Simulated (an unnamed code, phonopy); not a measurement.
## Ce: free energy at 300 K against volume, fitted and tested on a withheld row

System: Ce, 1 Ce in the cell, space group Fm-3m. From the study “Ce (Fm-3m): phonons against volume”.

Method: DFT PBE, scalar-relativistic, plane waves, PAW (unnamed code). Settings shared by all rows: cutoff 420 eV. The run has no spin polarisation although the cell holds an element with an open d or f shell; a magnetic state could change the volume and the force constants.

Computed values, one withheld:

| volume (Å³/atom) | free energy at 300 K (meV/atom) |
| --- | --- |
| 25.631 | 6.45 |
| 26.028 | 2.74 |
| 26.424 | 0.69 |
| 26.82 | 0.16 |
| 27.217 | 1.04 |
| 27.745 | ? |

Q: What free energy at 300 K should the row at volume = 27.745 Å³/atom hold? Fit a suitable law to the other rows.

**Law.** Energy against volume follows the Birch–Murnaghan form, which is a polynomial in the Eulerian strain: second order (which fixes B′ at 4), a parabola in t = (V/26.82)^(−2/3) − 1. In symbols, E = c0 + c1 t + c2 t², with free energy at 300 K in meV/atom.

**Fit.** Least squares on 5 rows gives c0 = 0.15703, c1 = -19.4586 and c2 = 7312.79.

| volume (Å³/atom) | t | computed | fit | computed − fit |
| --- | --- | --- | --- | --- |
| 25.631 | 0.030692 | 6.45 | 6.448 | 0.002 |
| 26.028 | 0.020184 | 2.74 | 2.744 | -0.004 |
| 26.424 | 0.0099661 | 0.69 | 0.689 | 0.001 |
| 26.82 | 0 | 0.16 | 0.157 | 0.003 |
| 27.217 | -0.0097481 | 1.04 | 1.042 | -0.002 |

The slope vanishes at t = 0.00133, so the minimum lies at V = 26.82 × (1 + t)^(−3/2) = 26.77 Å³/atom. There B = V d²E/dV² = (4/9)(1 + t)² (d²E/dt²) / V = 39 GPa.

**Prediction.** At volume = 27.745 Å³/atom, t = -0.022352, so the law predicts 4.245 meV/atom. The computed value is 4.22 meV/atom, 0.025 below the prediction. The row lies beyond the fitted rows, so this is an extrapolation. The miss is 11 times the rms residual of the fit, 0.002.

Measured cost of this study's runs, whether or not they are used above (unnamed code, PBE, Ce, 1 atom, cutoff 420 eV), all on 4 threads of Arm Neoverse V2, shared host:

| run | k-mesh | q-mesh | runs | wall time |
| --- | --- | --- | --- | --- |
| SCF | 6×6×6 | – | 1 | 0.26 s |
| cell relaxation | 14×14×14 | – | 1 | 4.1 s |
| cell relaxation | 16×16×16 | – | 2 | 1.8 to 3.2 s each |
| DFPT phonons | 16×16×16 | 4×4×4 | 6 | 3.2 to 3.6 min each |
| SCF | 16×16×16 | – | 5 | 1.1 to 1.3 s each |

[Hosts, paths, dates, database ids (printed as entryN), source tags and the programs' standing remarks are cut or masked in the printed files.]

[A step with changed settings may run another functional than the one named; its input shows which.]
